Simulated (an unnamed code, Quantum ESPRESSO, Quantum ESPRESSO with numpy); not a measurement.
**BAs: band edges in two programs**

Wanted: the same band-edge quantities of BAs from two programs at one cell.

Main program and level: Quantum ESPRESSO 7.5 and the unnamed code; DFT LDA, scalar-relativistic, plane waves, GBRV ultrasoft pseudopotentials, in the first sound run; inputs show where later runs differ.

Most raw output is cut from this account.

## 1. Set-up

Symmetry: P6_3mc, No. 186, hexagonal system. Conventional cell: a = 3.341 Å, b = 3.341 Å, c = 5.531 Å, α = 90.00°, β = 90.00°, γ = 120.00°. Nearest to B lie 4 As at 2.05 to 2.07 Å. Nearest to As lie 4 B at 2.05 to 2.07 Å. Farther neighbours are not listed.

## 2. Ground state, Quantum ESPRESSO

The self-consistent density of the unstrained cell, on which its band runs build.

scf.in

```
&CONTROL
  calculation = 'scf'
  prefix      = 'x'
  outdir      = './tmp'
  pseudo_dir  = './pseudo'
  tprnfor     = .true.
  tstress     = .true.
/
&SYSTEM
  ibrav       = 0
  nat         = 4
  ntyp        = 2
  ecutwfc     = 40.0
  ecutrho     = 240.0
  occupations = 'fixed'
  nbnd        = 10
/
&ELECTRONS
  conv_thr         = 1.0d-12
  mixing_beta      = 0.7
  electron_maxstep = 100
/
ATOMIC_SPECIES
 B      10.8100  B.upf
 As     74.9216  As.upf
CELL_PARAMETERS angstrom
     3.340624237    0.000000000    0.000000000
    -1.670312119    2.893065454    0.000000000
     0.000000000    0.000000000    5.531452356
ATOMIC_POSITIONS crystal
 B      0.333333333   0.666666667   0.374548371
 B      0.666666667   0.333333333   0.874548371
 As     0.333333333   0.666666667   0.000450629
 As     0.666666667   0.333333333   0.500450629
K_POINTS automatic
 9 9 4 0 0 0
```

The run is started by

```sh
OMP_NUM_THREADS=1 mpirun -n 4 pw.x -nk 4 -in scf.in > scf.out
```

This step gave:

* free energy: -1256.9244 eV
* energy per atom: -314.2311 eV
* volume per atom: 13.36 Å³
* pressure: -0.01400 GPa
* gap on the ground-state mesh: 1.083 eV

At this level the gap is 1.08 eV on the k-mesh of the self-consistent run, which can miss the band edges.

## 3. Bands over the whole zone, Quantum ESPRESSO

Transport needs the bands over the whole zone. They are solved at fixed density on 24×24×10 points, with empty bands.

nscf.in, as its differences from scf.in of step 2:

```diff
@@ -1,3 +1,4 @@
 &CONTROL
-  calculation = 'scf'
+  verbosity = 'high'
+  calculation = 'nscf'
   prefix      = 'x'
@@ -5,6 +6,5 @@
   pseudo_dir  = './pseudo'
-  tprnfor     = .true.
-  tstress     = .true.
 /
 &SYSTEM
+  nbnd = 18
   ibrav       = 0
@@ -15,5 +15,6 @@
   occupations = 'fixed'
-  nbnd        = 10
 /
 &ELECTRONS
+  diago_full_acc = .true.
+  diago_thr_init = 1.0d-9
   conv_thr         = 1.0d-12
@@ -35,2 +36,2 @@
 K_POINTS automatic
- 9 9 4 0 0 0
+ 24 24 10 0 0 0
```

The run is started by

```sh
OMP_NUM_THREADS=1 mpirun -n 4 pw.x -nk 4 -in nscf.in > nscf.out
```

This step gave:

```
gap on the band mesh : 1.043 eV
```

## 4. Effective masses, Quantum ESPRESSO

The curvature is taken from levels at small steps around each extremum, in 13 directions and at two step lengths.

bands.in, as its differences from nscf.in of step 3:

```diff
@@ -2,3 +2,3 @@
   verbosity = 'high'
-  calculation = 'nscf'
+  calculation = 'bands'
   prefix      = 'x'
@@ -35,3 +35,12 @@
  As     0.666666667   0.333333333   0.500450629
-K_POINTS automatic
- 24 24 10 0 0 0
+K_POINTS crystal
+ 159
+   0.000000000 -0.500000000  0.000000000 1
+   0.021267074 -0.510633537  0.000000000 1
+   0.000000000 -0.481582173  0.000000000 1
+   0.000000000 -0.500000000  0.035214319 1
+   0.015038093 -0.494495676  0.000000000 1
+   0.015038093 -0.520542416  0.000000000 1
+   0.015038093 -0.507519046  0.024900284 1
+   0.015038093 -0.507519046 -0.024900284 1
+      [... 151 more points cut here ...]
```

The run is started by

```sh
OMP_NUM_THREADS=1 mpirun -n 4 pw.x -nk 4 -in bands.in > bands.out
```

Numbers from this step:

```
gap                             : 1.043 eV
least direct gap at the extrema : 2.275 eV
```

Principal masses from central differences at 0.008 and 0.03 1/Å; none where several bands meet, where no mass tensor could be fitted or where the gap at the point is too small for a parabola; 0.04 and 0.08 1/Å away from Γ, extrapolated to zero step, since the plane-wave count jumps with k. Band extrema:

```tsv
band	point	k1	k2	k3	valleys in the zone	degeneracy	E - E_VBM (eV)	direct gap there (eV)	m1 (m_e)	m2 (m_e)	m3 (m_e)	DOS mass of one valley (m_e)	conductivity mass (m_e)	non-parabolicity (1/eV)
conduction	M	0	-0.5	0	3	1	1.043	3.137	0.122	1.21	1.38	0.589	0.309	-
conduction	K	0.3333	0.3333	0	2	1	1.173	5.855	0.243	0.419	0.419	0.35	0.338	-
valence	Γ	0	0	0	1	2	0	2.275	-	-	-	-	-	-
```

Cartesian directions of the cell. Directional masses, by row:

```tsv
band	point	branch from the edge	offset from the edge (eV)	m along 100 (m_e)	m along 010 (m_e)	m along 001 (m_e)	m along 110 (m_e)	m along 101 (m_e)	m along 011 (m_e)	m along 111 (m_e)
conduction	M	1	0	0.122	1.38	1.21	0.225	0.222	1.29	0.309
conduction	K	1	0	0.419	0.419	0.243	0.419	0.308	0.308	0.338
valence	Γ	1	0	0.53	0.53	0.524	0.53	0.527	0.527	0.528
valence	Γ	2	0	0.162	0.162	0.524	0.162	0.248	0.248	0.211
```

The refined gap is 1.043 eV, 39 meV under the value on the ground-state mesh, which misses an extremum.

## 5. Transport from the interpolated bands, Quantum ESPRESSO

The bands are interpolated by star functions and summed on a fine mesh. With rigid bands and one relaxation time τ, the Seebeck coefficient is free of τ and the conductivities scale with it.

This step: DFT LDA, scalar-relativistic, plane waves, GBRV ultrasoft pseudopotentials (Quantum ESPRESSO with numpy post-processing).

Numbers from this step:

* hole density-of-states mass at 300 K: 0.66 m_e, all valleys
* electron density-of-states mass at 300 K: 1.13 m_e, all valleys; rough where light
* gap used: 1.043 eV

Mean of the diagonal. Seebeck coefficient against n-type doping:

```tsv
n-type doping (cm^-3)	300 K (μV/K)	600 K (μV/K)	900 K (μV/K)
1.0e17	-716	-830	-284
1.0e18	-518	-633	-670
3.0e18	-424	-539	-610
1.0e19	-322	-436	-512
3.0e19	-234	-344	-418
1.0e20	-149	-249	-319
3.0e20	-92.9	-174	-236
1.0e21	-60.5	-116	-158
```

Mean of the diagonal. Seebeck coefficient against p-type doping:

```tsv
p-type doping (cm^-3)	300 K (μV/K)	600 K (μV/K)	900 K (μV/K)
1.0e17	633	721	149
1.0e18	435	524	542
3.0e18	341	430	481
1.0e19	241	328	383
3.0e19	156	238	291
1.0e20	84.2	148	196
3.0e20	43.6	85.2	124
1.0e21	26.5	50.5	73.8
```

The hot, lightly doped rows show conduction by both carriers. Its onset is set by the gap, which a semilocal level does not get right.

Settings: bands on 24×24×10 points, 2291 star functions (5 a point), sums on 132×132×70; no shift of the gap.

## 6. Deformation potentials, Quantum ESPRESSO

Levels of different cells share no zero. Differences between bands need none; single edges are taken against the potential at the nuclei.

Numbers from this step:

| Property | Result |
| --- | --- |
| modulus for uniform scaling (Voigt) | 148.3 GPa |
| conduction volume potential | 2.081 eV, from the electrostatic potential at the nuclei |
| valence volume potential | 0.977 eV, from the electrostatic potential at the nuclei |
| longitudinal constants | 345.4, 345.4, 391.2 GPa, along x, y and z of the run's Cartesian frame, ions relaxed |
| effective acoustic potentials | 9.12, 3.85 eV, electrons and holes, as the scattering model takes them: the volume part, with a shear part where a uniaxial potential or b and d were obtained; below cubic symmetry the r.m.s. over the strain directions that were run, each counted once |
| bulk modulus | 148.2 GPa |
| volume deformation potential of the gap | 1.104 eV, dE_gap/dlnV |
| pressure coefficient of the gap | -7.1 meV/GPa |

Central differences at +-0.01; hydro per unit volume strain; mean over a degenerate set; potential at the nuclei: smooth potential under a Gaussian of 0.2 Å, mean over atoms; neither reference gives absolute potentials. Deformation, by row:

```tsv
strain	band	point	kx (Å⁻¹)	ky (Å⁻¹)	kz (Å⁻¹)	dE/d(strain), from the electrostatic potential at the nuclei (eV)	the same from the deepest semicore band (eV)	lowest branch less the mean (eV)	highest branch less the mean (eV)
hydro	conduction	M	-0.94	0.543	0	2.081	-	-	-
hydro	conduction	K	-1.254	0	0	5.052	-	-	-
hydro	valence	Γ	0	0	0	0.977	-	0	0
xx	conduction	M	-0.94	0.543	0	4.092	-	-	-
xx	conduction	M	0	-1.086	0	-13.45	-	-	-
xx	conduction	K	-1.254	0	0	6.693	-	-	-
xx	valence	Γ	0	0	0	0.011	-	-4.631	4.631
zz	conduction	M	-0.94	0.543	0	9.737	-	-	-
zz	conduction	K	-1.254	0	0	1.809	-	-	-
zz	valence	Γ	0	0	0	2.857	-	0	0
```

One per cent more volume, by uniform scaling, moves the gap of 1.04 eV by +11 meV.

## 7. Zone-centre phonons and dielectric response, Quantum ESPRESSO

The response to fields and displacements at Γ gives ε∞, the Born charges and the optical modes.

This step: DFT LDA, scalar-relativistic, plane waves, GBRV ultrasoft pseudopotentials (Quantum ESPRESSO 7.5).

ph.in

```
phonons
&INPUTPH
  prefix = 'x'
  outdir = './tmp'
  fildyn = 'g.dyn'
  tr2_ph = 1.0d-16
  epsil  = .true.
/
0.000000000 0.000000000 0.000000000
```

scf.in is that of step 2.

The run is started by

```sh
OMP_NUM_THREADS=1 mpirun -n 4 ph.x -nk 4 -in ph.in > ph.out
```

ε∞:

```
9.53 0.00 0.00
0.00 9.53 0.00
0.00 0.00 9.83
```

Born charge (rows field, columns displacement), before the sum rule (e), principal values of the symmetric part by kind of site:

```tsv
atom	atoms with these values	low	middle	high	mean
B1	2	-0.5688	-0.5688	-0.5497	-0.5624
As3	2	0.5310	0.5310	0.5733	0.5451
```

In full for As3:

```
0.5310 0.0000 0.0000
0.0000 0.5310 0.0000
0.0000 0.0000 0.5733
```

Normalised displacements of the dynamical-matrix file; no sum rule. The modes at Γ (shares of kinetic energy by element, %) (negative means imaginary):

```tsv
mode	frequency (cm⁻¹)	symmetry	B %	As %
1	-8.1	A_1 I+R	13	87
2	-5.8	E_1 I+R	13	87
3	-5.8	E_1 I+R	13	87
4	132.3	E_2 R	11	89
5	132.3	E_2 R	11	89
6	314.4	B_1	0	100
7	674.1	E_2 R	89	11
8	674.1	E_2 R	89	11
9	694.6	A_1 I+R	87	13
10	700.6	E_1 I+R	87	13
11	700.6	E_1 I+R	87	13
12	713.1	B_1	100	0
```

Displacements in mode 4 (132.3 cm⁻¹), the largest set to 1:
```
B1   0.55 -0.91  0.00
B2  -0.55  0.91  0.00
As3 -0.61  1.00  0.00
As4  0.61 -1.00  0.00
```

Displacements in mode 12 (713.1 cm⁻¹), the largest set to 1:
```
B1   0.00  0.00 -1.00
B2   0.00  0.00  1.00
As3  0.00  0.00  0.00
As4  0.00  0.00  0.00
```

The three lowest modes stand at up to 8 cm⁻¹ in size, where pure translations would give zero. The sum of the Born charges reaches 0.08 e in its largest component instead of zero, a small numerical miss.

## 8. Modes, infrared intensities and the static constant, Quantum ESPRESSO

The dynamical matrix is diagonalised with the sum rule, and the modes' dipoles give the ionic part of the static constant.

dynmat.in

```
&INPUT
  fildyn = 'g.dyn'
  asr    = 'simple'
  fileig = 'dynmat.eig'
  lperm  = .true.
/
```

The run is started by

```sh
dynmat.x -in dynmat.in > dynmat.out
```

Unit eigenvectors of the mass-weighted matrix after the sum rule; no LO-TO term. The modes at Γ (shares of kinetic energy by element, %):

```tsv
mode	frequency (cm⁻¹)	symmetry	B %	As %
1	0.0	A_1 I+R	13	87
2	0.0	E_1 I+R	13	87
3	0.0	E_1 I+R	13	87
4	132.4	E_2 R	11	89
5	132.4	E_2 R	11	89
6	314.5	B_1	0	100
7	674.1	E_2 R	89	11
8	674.1	E_2 R	89	11
9	694.7	A_1 I+R	87	13
10	700.7	E_1 I+R	87	13
11	700.7	E_1 I+R	87	13
12	713.2	B_1	100	0
```

Each mode apart, no LO-TO term. Infrared lines, with heights relative to the strongest:

```tsv
position (cm⁻¹)	lines merged	label	IR intensity, relative
132	2	E_2 R	0.0
314	1	B_1	0.0
674	2	E_2 R	0.0
695	1	A_1 I+R	52
701	2	E_1 I+R	100
713	1	B_1	0.0
```

ε₀ (ions relaxed, fixed cell):

```
9.65 0.00 0.00
0.00 9.65 0.00
0.00 0.00 9.95
```

The highest mode in this list at Γ, 713.2 cm⁻¹, is mostly motion of B (100 % of the kinetic energy). The infrared spectrum is led by the line at 701 cm⁻¹ (E_1 I+R), followed by 695 (A_1 I+R).

## 9. Bands over the whole zone, the unnamed code

This step: DFT LDA, scalar-relativistic, plane waves, PAW (unnamed code).

input.yaml

```yaml
crystal:
  lattice:
    - [3.3406242372, 3.0e-10, 0.0]
    - [-1.6703121188, 2.8930654537, 0.0]
    - [0.0, 0.0, 5.531452356]
  atoms:
    - { symbol: B, position: [0.3333333333, 0.6666666667, 0.3745830888] }
    - { symbol: B, position: [0.6666666667, 0.3333333333, 0.8745830888] }
    - { symbol: As, position: [0.3333333333, 0.6666666667, 0.0004159112] }
    - { symbol: As, position: [0.6666666667, 0.3333333333, 0.5004159112] }
kpoints:
  mp_grid: { grid: [9, 9, 4] }
  band_path:
    path:
      - [[0.0, 0.0, 0.0], [0.5, 0.0, 0.0], [0.33333333, 0.33333333, 0.0], [0.0, 0.0, 0.0], [0.0, 0.0, 0.5], [0.5, 0.0, 0.5], [0.33333333, 0.33333333, 0.5], [0.0, 0.0, 0.5]]
      - [[0.5, 0.0, 0.5], [0.5, 0.0, 0.0]]
      - [[0.33333333, 0.33333333, 0.5], [0.33333333, 0.33333333, 0.0]]
    npoints: 8
hamiltonian:
  xc: lda
scf:
  occupations: { method: gaussian, width: 0.01 }
  n_extra_bands: 10
output:
  eigenvalues: true
  boltztrap: { nscf_kmesh: [24, 24, 10] }
checkpoint:
  read: start.run
  write: ck
  compress: false
  write_wavefunctions: false
  write_every: 100000
```

The run is started by

```sh
dft run input.yaml --threads 4 --pin off --max-ram 9216MiB --backend cpu --events-out ev --progress --plain --runs-dir out
```

Wall time 8.9 s (4 threads); peak memory 0.47 GiB; 34 s of CPU time.

This step gave:

```yaml
free_energy: -9847.0248 eV
energy_per_atom: -2461.7562 eV
gap_on_the_ground_state_mesh: 1.099 eV
direct_gap_on_the_ground_state_mesh: 2.257 eV
```

The electronic bands at the labelled points (eV, zero at the Fermi level of the run; v1 is the highest filled band, c1 the lowest empty one):

```tsv
point	v4	v3	v2	v1	c1	c2	c3	c4
Γ	-2.67	-0.94	-0.55	-0.55	1.71	2.18	2.18	2.54
halfway	-4.33	-4.01	-2.41	-1.81	1.14	3.37	3.77	3.87
M	-6.83	-4.87	-4.64	-2.64	0.51	3.16	3.60	4.05
halfway	-6.87	-5.99	-4.76	-4.04	1.56	2.78	4.90	5.52
K	-7.79	-5.45	-5.45	-5.21	0.65	5.62	5.62	7.02
halfway	-5.33	-4.61	-2.78	-2.63	2.47	2.93	3.75	4.16
Γ	-2.67	-0.94	-0.55	-0.55	1.71	2.18	2.18	2.54
halfway	-2.45	-2.45	-1.02	-1.02	1.88	2.65	2.65	2.89
A	-1.84	-1.84	-1.84	-1.84	2.37	2.37	3.63	3.63
halfway	-4.51	-4.51	-3.13	-3.13	1.80	1.80	4.44	4.44
L	-3.98	-3.98	-3.92	-3.92	1.18	1.18	2.19	2.19
halfway	-5.62	-5.62	-3.59	-3.59	1.96	1.96	3.69	3.69
H	-6.80	-6.80	-3.42	-3.42	2.21	2.21	4.27	4.27
halfway	-4.43	-4.43	-4.12	-4.12	2.92	2.92	4.26	4.26
A	-1.84	-1.84	-1.84	-1.84	2.37	2.37	3.63	3.63
jump to L	-3.98	-3.98	-3.92	-3.92	1.18	1.18	2.19	2.19
halfway	-5.69	-4.64	-3.85	-3.11	0.76	1.61	3.08	4.35
M	-6.83	-4.87	-4.64	-2.64	0.51	3.16	3.60	4.05
jump to H	-6.80	-6.80	-3.42	-3.42	2.21	2.21	4.27	4.27
halfway	-7.53	-5.80	-4.43	-4.43	1.77	3.72	3.72	6.69
K	-7.79	-5.45	-5.45	-5.21	0.65	5.62	5.62	7.02
```

On this path the gap is indirect, 1.06 eV, with the valence top at Γ and the conduction bottom at M. The least direct gap is 2.26 eV.

## 10. Effective masses, the unnamed code

input.yaml, the sections that differ from step 9:

```yaml
kpoints:
  mp_grid: { grid: [9, 9, 4] }
output:
  eigenvalues: true
  eigenstates:
    kpoints:
      - [0.0, -0.5, 0.0]
      - [0.004253415, -0.502126707, 0.0]
      - [0.0, -0.496316435, 0.0]
      - [0.0, -0.5, 0.007042864]
      - [0.003007619, -0.498899135, 0.0]
      - [0.003007619, -0.504108483, 0.0]
      - [0.003007619, -0.501503809, 0.004980057]
      - [0.003007619, -0.501503809, -0.004980057]
      [... 151 more points cut here ...]
# crystal, hamiltonian, scf, checkpoint: as in step 9
```

The job ended after 4.2 s (4 threads; peak memory 0.37 GiB; 16 s of CPU time).

Numbers from this step:

```
gap                             : 1.060 eV
least direct gap at the extrema : 2.257 eV
```

Principal masses from central differences at 0.008 and 0.03 1/Å; none where several bands meet, where no mass tensor could be fitted or where the gap at the point is too small for a parabola. Band extrema:

```tsv
band	point	k1	k2	k3	valleys in the zone	degeneracy	E - E_VBM (eV)	direct gap there (eV)	m1 (m_e)	m2 (m_e)	m3 (m_e)	DOS mass of one valley (m_e)	conductivity mass (m_e)	non-parabolicity (1/eV)
conduction	M	0	-0.5	0	3	1	1.06	3.153	0.124	1.22	1.42	0.599	0.312	-
conduction	K	0.3333	0.3333	0	2	1	1.201	5.867	0.246	0.422	0.422	0.353	0.341	-
valence	Γ	0	0	0	1	2	0	2.257	-	-	-	-	-	-
```

Cartesian directions of the cell. Directional masses, by row:

```tsv
band	point	branch from the edge	offset from the edge (eV)	m along 100 (m_e)	m along 010 (m_e)	m along 001 (m_e)	m along 110 (m_e)	m along 101 (m_e)	m along 011 (m_e)	m along 111 (m_e)
conduction	M	1	0	0.124	1.42	1.22	0.228	0.225	1.32	0.312
conduction	K	1	0	0.422	0.422	0.246	0.422	0.311	0.311	0.341
valence	Γ	1	0	0.518	0.527	0.513	0.522	0.522	0.515	0.52
valence	Γ	2	0	0.161	0.161	0.513	0.161	0.246	0.245	0.209
```

The refined gap is 1.060 eV, 39 meV under the value on the ground-state mesh, which misses an extremum.

(Part 1 of 2 ends here.)

[Launcher and loader lines and one remark on files are left out of these logs.]

[Logs are printed without paths, hosts, clocks, repeated set-up lines and the standing remarks that a program may print on its own settings, such as how far it seeks lower states.]

[Hosts, paths, dates, database ids (printed as entryN), source tags and the programs' standing remarks are cut or masked in the printed files.]
